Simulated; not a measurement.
## Charge state 0 of C_Ca in CaZnC2O6 (R-3)

How does the lattice of CaZnC2O6 (R-3) respond to C_Ca at charge 0, and which states lie at the filling edge? The model is a cell of 80 host atoms with 1 Ca taken out and 1 C put in.

Main program and level: unnamed code; plane-wave PAW DFT, PBEsol and r2SCAN; relaxation and single points of a defect supercell.

Report form: the programs' logs are mostly left out.

## (1) The starting structure

The cell holds 80 atoms: 7 Ca, 8 Zn, 17 C and 48 O. Its edges and angles: a = 11.991 Å, b = 11.991 Å, c = 11.991 Å, α = 47.3°, β = 47.3°, γ = 47.3°. It derives from CaZnC2O6 (space group R-3). Nearest the centre at fractional (0.500, 0.500, 0.500): C71 at 0.00 Å, O20 at 2.35 Å, O29 at 2.35 Å, O56 at 2.35 Å, O67 at 2.35 Å, O48 at 2.35 Å, O35 at 2.35 Å, C43 at 3.13 Å.

Coordinates:

Known beforehand: the electronic dielectric constant, (3.38, 3.38, 2.61), and the static one, (10.54, 10.54, 8.61), from a response run on this crystal (DFPT, PBEsol) at that run's own cell.

The cell's shortest repeat is 9.6 Å.

## (2) Geometry, PBEsol

Random displacements of about 0.05 Å break the site symmetry at the start, so that the relaxation can reach a distorted minimum if there is one. Forces are taken at one point at (¼, ¼, ¼).

The input, q0.relax/input.yaml:

```yaml
crystal:
  lattice:
    - [2.40485163, 1.38844172, 5.31355129]
    - [-2.40485163, 1.38844172, 5.31355129]
    - [0.0, -2.77688349, 5.31355127]
  atoms:
    - { symbol: Ca, position: [0.0, 0.0, 0.0] }
    - { symbol: Zn, position: [0.5, 0.5, 0.5] }
    - { symbol: C, position: [0.75772416, 0.75772416, 0.75772416] }
    - { symbol: C, position: [0.24227584, 0.24227584, 0.24227584] }
    - { symbol: O, position: [0.73051136, 0.03638481, 0.50192049] }
    - { symbol: O, position: [0.50192049, 0.73051136, 0.03638481] }
    - { symbol: O, position: [0.03638481, 0.50192049, 0.73051136] }
    - { symbol: O, position: [0.26948864, 0.96361519, 0.49807951] }
    - { symbol: O, position: [0.49807951, 0.26948864, 0.96361519] }
    - { symbol: O, position: [0.96361519, 0.49807951, 0.26948864] }
  supercell: [2, 2, 2]
  defects: [{ substitution: { at: 70, symbol: C } }]
basis:
  ecutwfc: 420
  xc_grid: 2
hamiltonian:
  xc: pbesol
kpoints:
  mp_grid: { grid: [1, 1, 1], shift: [0.25, 0.25, 0.25] }
scf:
  occupations: { method: fixed }
  max_iter: 60
output:
  forces: true
  charged_corrections: { epsilon: [3.38, 3.38, 2.61], static_epsilon: [10.54, 10.54, 8.61] }
relax:
  f_tol: 0.02
  max_steps: 80
  random_displacement: { amplitude: 0.05, seed: 5487 }
checkpoint:
  write: "../q0.relax.run"
  compress: false
  write_wavefunctions: true
  write_every: 100000
```

Launch:

```
$ dft run input.yaml --threads 4 --pin off --max-ram 7536MiB --backend cpu --events-out ev --progress --plain --runs-dir out
```

Elapsed: 8.6 min, on 4 threads of Arm Neoverse N1, shared host; peak memory 2.1 GiB.

The steps of the relaxation:

| step | energy less that of the first step (eV) | largest force component (eV/Å) |
| --- | --- | --- |
| 1 | 0.0000 | 4.4600 |
| 2 | -1.6159 | 2.8331 |
| 3 | -2.9256 | 1.1259 |
| 4 | -3.4181 | 1.6612 |
| 5 | -4.0849 | 1.8858 |
| 6 | -4.7402 | 1.6528 |
| 7 | -5.1567 | 1.1467 |
| 8 | -5.3384 | 0.7953 |
| 9 | -5.0803 | 2.8190 |
| 10 | -5.4407 | 0.4483 |
| 11 | -5.4553 | 0.3331 |
| 12 | -5.3785 | 1.2800 |
| 13 | -5.4748 | 0.1009 |
| 14 | -5.4770 | 0.1645 |
| 15 | -5.4592 | 0.3499 |
| 16 | -5.4808 | 0.0390 |
| 17 | -5.4812 | 0.0320 |
| 18 | -5.4790 | 0.0936 |
| 19 | -5.4816 | 0.0116 |

Relaxation steps 9, 12, 15, 18 were tried and not accepted.

The atoms that moved most (Å, from the sites as typed, ahead of the random displacement, the mean shift of all atoms taken out):

| atom | dx | dy | dz | length |
| --- | --- | --- | --- | --- |
| C71 | -0.818 | 0.050 | -0.049 | 0.821 |
| O67 | -0.043 | -0.508 | -0.590 | 0.779 |
| O29 | -0.166 | 0.005 | 0.711 | 0.731 |
| C23 | -0.125 | -0.204 | -0.210 | 0.319 |
| C34 | 0.021 | -0.085 | 0.280 | 0.294 |
| O20 | 0.072 | 0.031 | -0.267 | 0.278 |
| O5 | 0.213 | -0.087 | -0.145 | 0.272 |
| O36 | -0.208 | -0.067 | 0.125 | 0.251 |

The largest force component ends at 0.0116 eV/Å, within the tolerance of 0.02 eV/Å. The energy fell by 5.48 eV, counted from the randomly displaced start.

Neighbours of C71 at the end:

| atom | distance (Å) |
| --- | --- |
| O67 | 1.336 |
| O29 | 1.402 |
| C23 | 2.425 |
| C34 | 2.456 |
| O35 | 2.497 |
| O48 | 2.788 |
| O18 | 2.839 |
| O36 | 2.841 |

Among the atoms that came to bonding distance: O29–C71 1.40 Å (from 2.35); O67–C71 1.34 Å (from 2.35).

## (3) Levels and charges at this geometry

Defect states can disperse in a cell of this size, so the energy is taken again at a 2×2×2 shifted mesh, on the relaxed structure. This run also reports how far each state near the gap is spread.

The sampling is now a 2×2×2 shifted mesh.

The input, q0.point/input.yaml:

```yaml
crystal:
  checkpoint: "../q0.relax.run"
  host: checkpoint
basis:
  ecutwfc: 420
  xc_grid: 2
hamiltonian:
  xc: pbesol
kpoints:
  mp_grid: { grid: [2, 2, 2], shift: [0.5, 0.5, 0.5] }
scf:
  occupations: { method: fermi_dirac, width: 0.01 }
  max_iter: 60
output:
  forces: true
  eigenvalues: true
  charged_corrections:
    epsilon: [3.38, 3.38, 2.61]
    static_epsilon: [10.54, 10.54, 8.61]
    defect_position: [0.5, 0.5, 0.5]
  eigenstates: { localisation: true }
  populations: true
  band_densities: [{ bands: [v1, v1] }, { bands: [c1, c1] }]
  write_density: true
  write_potential: true
  volumetric_format: npy
checkpoint:
  read: "../q0.relax.run"
  write: "../q0.point.run"
  compress: false
  write_wavefunctions: false
  write_every: 100000
```

It took 3.4 min on 4 threads; peak memory 5.1 GiB; 13 min of CPU time.

Under PBEsol at a 2×2×2 shifted mesh the largest force component on this structure is 0.04 eV/Å.

States next to the filling edge at the first k-point, on the run's own zero (eigenstates.tsv). The participation number counts the atoms that a state is spread over, of 80; bands count from 0.

| spin | band | energy (eV) | occupation | participation | largest share on | share |
| --- | --- | --- | --- | --- | --- | --- |
| both | 255 | 5.046 | 2.00 | 12.2 | O15 | 0.16 |
| both | 256 | 5.287 | 2.00 | 36.5 | O37 | 0.05 |
| both | 257 | 5.370 | 2.00 | 28.7 | O56 | 0.07 |
| both | 258 | 5.459 | 2.00 | 17.5 | O20 | 0.14 |
| both | 259 | 5.513 | 2.00 | 17.4 | O35 | 0.12 |
| both | 260 | 6.295 | 2.00 | 2.9 | C71 | 0.57 |
| both | 261 | 8.815 | 0.00 | 4.6 | C71 | 0.43 |
| both | 262 | 9.458 | 0.00 | 50.0 | C44 | 0.05 |
| both | 263 | 9.684 | 0.00 | 54.4 | Zn22 | 0.05 |
| both | 264 | 9.952 | 0.00 | 9.3 | C23 | 0.26 |
| both | 265 | 10.235 | 0.00 | 39.6 | C44 | 0.06 |

Under PBEsol at the first k-point of a 2×2×2 shifted mesh, the highest filled state is spread over 3 of 80 atoms, and the lowest empty one, 2.52 eV above it, is spread over 5 of 80 atoms.

Valence electrons by atom (Löwdin), nearest atoms first, with the excess over far atoms of the same element, which can also hold differences between inequivalent host sites (the log counts sites from 0):

| atom | distance from the centre (Å) | electrons | excess |
| --- | --- | --- | --- |
| C71 | 0.82 | 3.774 | 0.468 |
| O67 | 1.74 | 6.204 | -0.446 |
| O29 | 2.16 | 6.275 | -0.375 |
| O56 | 2.47 | 6.550 | -0.100 |
| O48 | 2.52 | 6.550 | -0.100 |
| O20 | 2.54 | 6.543 | -0.107 |
| O35 | 2.55 | 6.557 | -0.093 |
| C34 | 3.04 | 3.289 | -0.018 |

Smooth density of the highest filled band in the ab plane at fractional z = 0.500, through the centre, with atoms of O and Ca and C within 0.45 Å of it.

Ten steps, logarithmic in the rise over the least value, from '0' (0.0 Å⁻³) to '9' (1.3 Å⁻³), each cell a mean:
```
0000001100000000000000000000000000
0000000120000000000000000000000000
0000000121000000000000000000000000
0000000012100000000000000000000000
0000111000000000000000000000000000
0000124310000000000000000000000000
0000014761000000000000000000000000
0000001466421111000000000000000000
0000000037743310000000000000000000
0000000003422565300000000000000000
0000000000003799852000000000000000
0000000000001479974200000000000000
0000000000000135665310000000000000
0000000000000001333210001100000000
0000000000000000001110001210000000
0000000000000000000000000001100000
0000000000000000000000000000000000
0000000000000000000000000000000000
0000000000000000000000000000000000
0000000000000000000000000000000000
0000000000000000000000000000000000
0000000000000000000000000000000000
0000000000000000000000000000000000
0000000000000000000000000000000000
```
Columns run along a (12.0 Å), rows up along b (12.0 Å). Atoms in or near the plane, at fractional coordinates: O at (0.25, 0.13), Ca at (0.98, 0.01), O at (0.25, 0.38), O at (0.25, 0.67), Ca at (0.00, 0.50), O at (0.23, 0.89), O at (0.75, 0.13), Ca at (0.51, 0.00), O at (0.76, 0.37), O at (0.75, 0.64), C at (0.42, 0.59), O at (0.76, 0.86).

Smooth density of the lowest empty band in the ab plane at fractional z = 0.500, through the centre, with atoms of O and Ca and C within 0.45 Å of it.

Values in Å⁻³, 13 rows by 16 columns, each cell a mean:
```
0.00 0.00 0.01 0.01 0.01 0.00 0.00 0.00 0.00 0.00 0.00 0.00 0.00 0.00 0.00 0.00
0.00 0.00 0.00 0.02 0.02 0.00 0.00 0.00 0.00 0.00 0.00 0.00 0.00 0.00 0.00 0.00
0.00 0.00 0.00 0.00 0.00 0.01 0.02 0.00 0.00 0.00 0.00 0.00 0.00 0.00 0.00 0.00
0.00 0.00 0.01 0.01 0.01 0.01 0.01 0.01 0.00 0.00 0.00 0.00 0.00 0.00 0.00 0.00
0.00 0.00 0.01 0.03 0.02 0.02 0.13 0.02 0.00 0.00 0.00 0.00 0.00 0.00 0.00 0.00
0.00 0.00 0.00 0.01 0.00 0.01 0.21 0.10 0.01 0.00 0.00 0.00 0.00 0.00 0.00 0.00
0.00 0.00 0.00 0.00 0.00 0.00 0.02 0.02 0.00 0.00 0.00 0.00 0.00 0.00 0.00 0.00
0.00 0.00 0.00 0.00 0.00 0.00 0.00 0.00 0.00 0.00 0.00 0.00 0.00 0.00 0.00 0.00
0.00 0.00 0.00 0.00 0.00 0.00 0.00 0.00 0.00 0.00 0.00 0.00 0.00 0.00 0.00 0.00
0.00 0.00 0.00 0.00 0.00 0.00 0.00 0.00 0.00 0.00 0.00 0.00 0.00 0.00 0.00 0.00
0.00 0.00 0.00 0.00 0.00 0.00 0.00 0.00 0.00 0.00 0.00 0.00 0.00 0.00 0.00 0.00
0.00 0.00 0.00 0.00 0.00 0.00 0.00 0.00 0.00 0.00 0.00 0.00 0.00 0.00 0.00 0.00
0.00 0.00 0.00 0.00 0.00 0.00 0.00 0.00 0.00 0.00 0.00 0.00 0.00 0.00 0.00 0.00
```
Columns run along a (12.0 Å), rows up along b (12.0 Å). Atoms in or near the plane, at fractional coordinates: O at (0.25, 0.13), Ca at (0.98, 0.01), O at (0.25, 0.38), O at (0.25, 0.67), Ca at (0.00, 0.50), O at (0.23, 0.89), O at (0.75, 0.13), Ca at (0.51, 0.00), O at (0.76, 0.37), O at (0.75, 0.64), C at (0.42, 0.59), O at (0.76, 0.86).

Valence density in the ab plane at fractional z = 0.500, through the centre, with atoms of O and Ca and C within 0.45 Å of it. It is the smooth field of the valence electrons, not physical close to the nuclei.

Ten even steps from '0' (0.0 e/Å³) to '9' (6.7 e/Å³), each cell a mean:
```
7520001100000001487300000000000014
1210003651000000023310012200000000
0000001476200000000000014862000000
0000000024310000000000001586200000
0000000000110000000000000023200000
0000001100000000000000000000000000
0000002562000000000000010000000000
0000001498310110000000134200000000
0000000036532111000000026851000000
0000000001112221000000002573100110
3100000000000122100000000011100256
9510000000000011100000000000000148
7741001100000000000000000000000003
1321002552000000000000013420000000
0000001498300000000000002784100000
0000000036520000000000000266300000
0000000001110000000000000002210000
0000000000000000000000000000000000
0000001000000000000000000000000000
0000013420000000000000122100000000
0000002795100000000000036630000000
0000000267300000000000003762001220
2000000001110024420000000122101476
7300000000000014884100000000000269
```
Columns run along a (12.0 Å), rows up along b (12.0 Å). Atoms in or near the plane, at fractional coordinates: O at (0.25, 0.13), Ca at (0.98, 0.01), O at (0.25, 0.38), O at (0.25, 0.67), Ca at (0.00, 0.50), O at (0.23, 0.89), O at (0.75, 0.13), Ca at (0.51, 0.00), O at (0.76, 0.37), O at (0.75, 0.64), C at (0.42, 0.59), O at (0.76, 0.86).

## (4) Single point on the relaxed structure, r2SCAN

r2SCAN on the same structure is run to see how far the result rests on the functional, though not on the errors that semilocal functionals share; the sampling changes too, to one point at (¼, ¼, ¼), so differences hold both changes. This run also reports how far each state near the gap is spread.

The sampling is now one point at (¼, ¼, ¼).

q0.r2scan/input.yaml, as its differences from q0.point/input.yaml of step 3:

```diff
@@ -4,8 +4,8 @@
 basis:
-  ecutwfc: 420
+  ecutwfc: 500
   xc_grid: 2
 hamiltonian:
-  xc: pbesol
+  xc: r2scan
 kpoints:
-  mp_grid: { grid: [2, 2, 2], shift: [0.5, 0.5, 0.5] }
+  mp_grid: { grid: [1, 1, 1], shift: [0.25, 0.25, 0.25] }
 scf:
@@ -27,4 +27,3 @@
 checkpoint:
-  read: "../q0.relax.run"
-  write: "../q0.point.run"
+  write: "../q0.r2scan.run"
   compress: false
```

It took 89 s on 4 threads; peak memory 2.7 GiB; 5.7 min of CPU time.

Under r2SCAN at one point at (¼, ¼, ¼) the largest force component on this structure is 0.41 eV/Å, so it isn't at rest in these settings.

Under r2SCAN at one point at (¼, ¼, ¼), the highest filled state is spread over 3 of 80 atoms, and the lowest empty one, 3.16 eV above it, is spread over 4 of 80 atoms.

Smooth density of the highest filled band in the ab plane at fractional z = 0.500, through the centre, with atoms of O and Ca and C within 0.45 Å of it.

Ten steps, logarithmic in the rise over the least value, from '0' (0.0 Å⁻³) to '9' (1.3 Å⁻³), each cell a mean:
```
0000001100000000000000000000000000
0000000120000000000000000000000000
0000000121000000000000000000000000
0000000012100000000000000000000000
0000111100000000000000000000000000
0000134310000000000000000000000000
0000014761000000000000000000000000
0000001466421111000000000000000000
0000000037743310000000000000000000
0000000003422565300000000000000000
0000000000003799852000000000000000
0000000000001479974200000000000000
0000000000000135665310000000000000
0000000000000001333210001000000000
0000000000000000001110001200000000
0000000000000000000000000110000000
0000000000000000000000000000000000
0000000000000000000000000000000000
0000000000000000000000000000000000
0000000000000000000000000000000000
0000000000000000000000000000000000
0000000000000000000000000000000000
0000000000000000000000000000000000
0000000000000000000000000000000000
```
Columns run along a (12.0 Å), rows up along b (12.0 Å). Atoms in or near the plane, at fractional coordinates: O at (0.25, 0.13), Ca at (0.98, 0.01), O at (0.25, 0.38), O at (0.25, 0.67), Ca at (0.00, 0.50), O at (0.23, 0.89), O at (0.75, 0.13), Ca at (0.51, 0.00), O at (0.76, 0.37), O at (0.75, 0.64), C at (0.42, 0.59), O at (0.76, 0.86).

## (5) Summary of results

| Quantity | Value |
| --- | --- |
| charge | 0 |
| total moment | none, the run has no spin polarisation |
| energy gained in the first finished relaxation of this state as set up | 5.48 eV, from the randomly displaced start |
| largest displacement from the ideal sites (PBEsol) | 0.82 Å |
| neighbours of C71 (PBEsol) | O 1.34, O 1.40, C 2.42, C 2.46, O 2.50, O 2.79, O 2.84, O 2.84 Å |
| move of C71 off its site | 0.82 Å |
| highest filled state at the first k-point (PBEsol, 2×2×2 shifted mesh) | spread over 3 of 80 atoms |
| lowest empty state at the first k-point (PBEsol, 2×2×2 shifted mesh) | 2.52 eV above it, spread over 5 of 80 atoms |
| highest filled state at the first k-point (r2SCAN, one point at (¼, ¼, ¼)) | spread over 3 of 80 atoms |
| lowest empty state at the first k-point (r2SCAN, one point at (¼, ¼, ¼)) | 3.16 eV above it, spread over 4 of 80 atoms |

What this shows: At charge 0 the cell relaxes by 5.48 eV from its start (a figure that depends in part on that start) in its first finished relaxation; after the last one (PBEsol) atoms stand up to 0.82 Å from the ideal sites; at the first k-point (PBEsol, 2×2×2 shifted mesh) the highest filled state is spread over 3 of 80 atoms and the lowest empty one lies 2.52 eV above it. The energy fell by 5.482 eV from the randomly displaced start; against the sites as typed, C71 ends farthest off, by 0.82 Å, once the mean shift is taken out. C71 ends 0.82 Å from where it was put, so the defect's name tells the start alone. What this leaves open (PBEsol results): PBEsol makes the gap too small and tends to spread out bound carriers.

[Logs are printed without paths, hosts, clocks, repeated set-up lines and the standing remarks that a program may print on its own settings, such as how far it seeks lower states.]

[Hosts, paths, dates, database ids (printed as entryN), source tags and the programs' standing remarks are cut or masked in the printed files.]

[A defect's name tells the site on which it was built; relaxed atoms can leave that site.]

[For some hosts the program warned that the k-mesh of the response run may be too coarse for force constants and the static dielectric constant; such warnings are not shown here.]
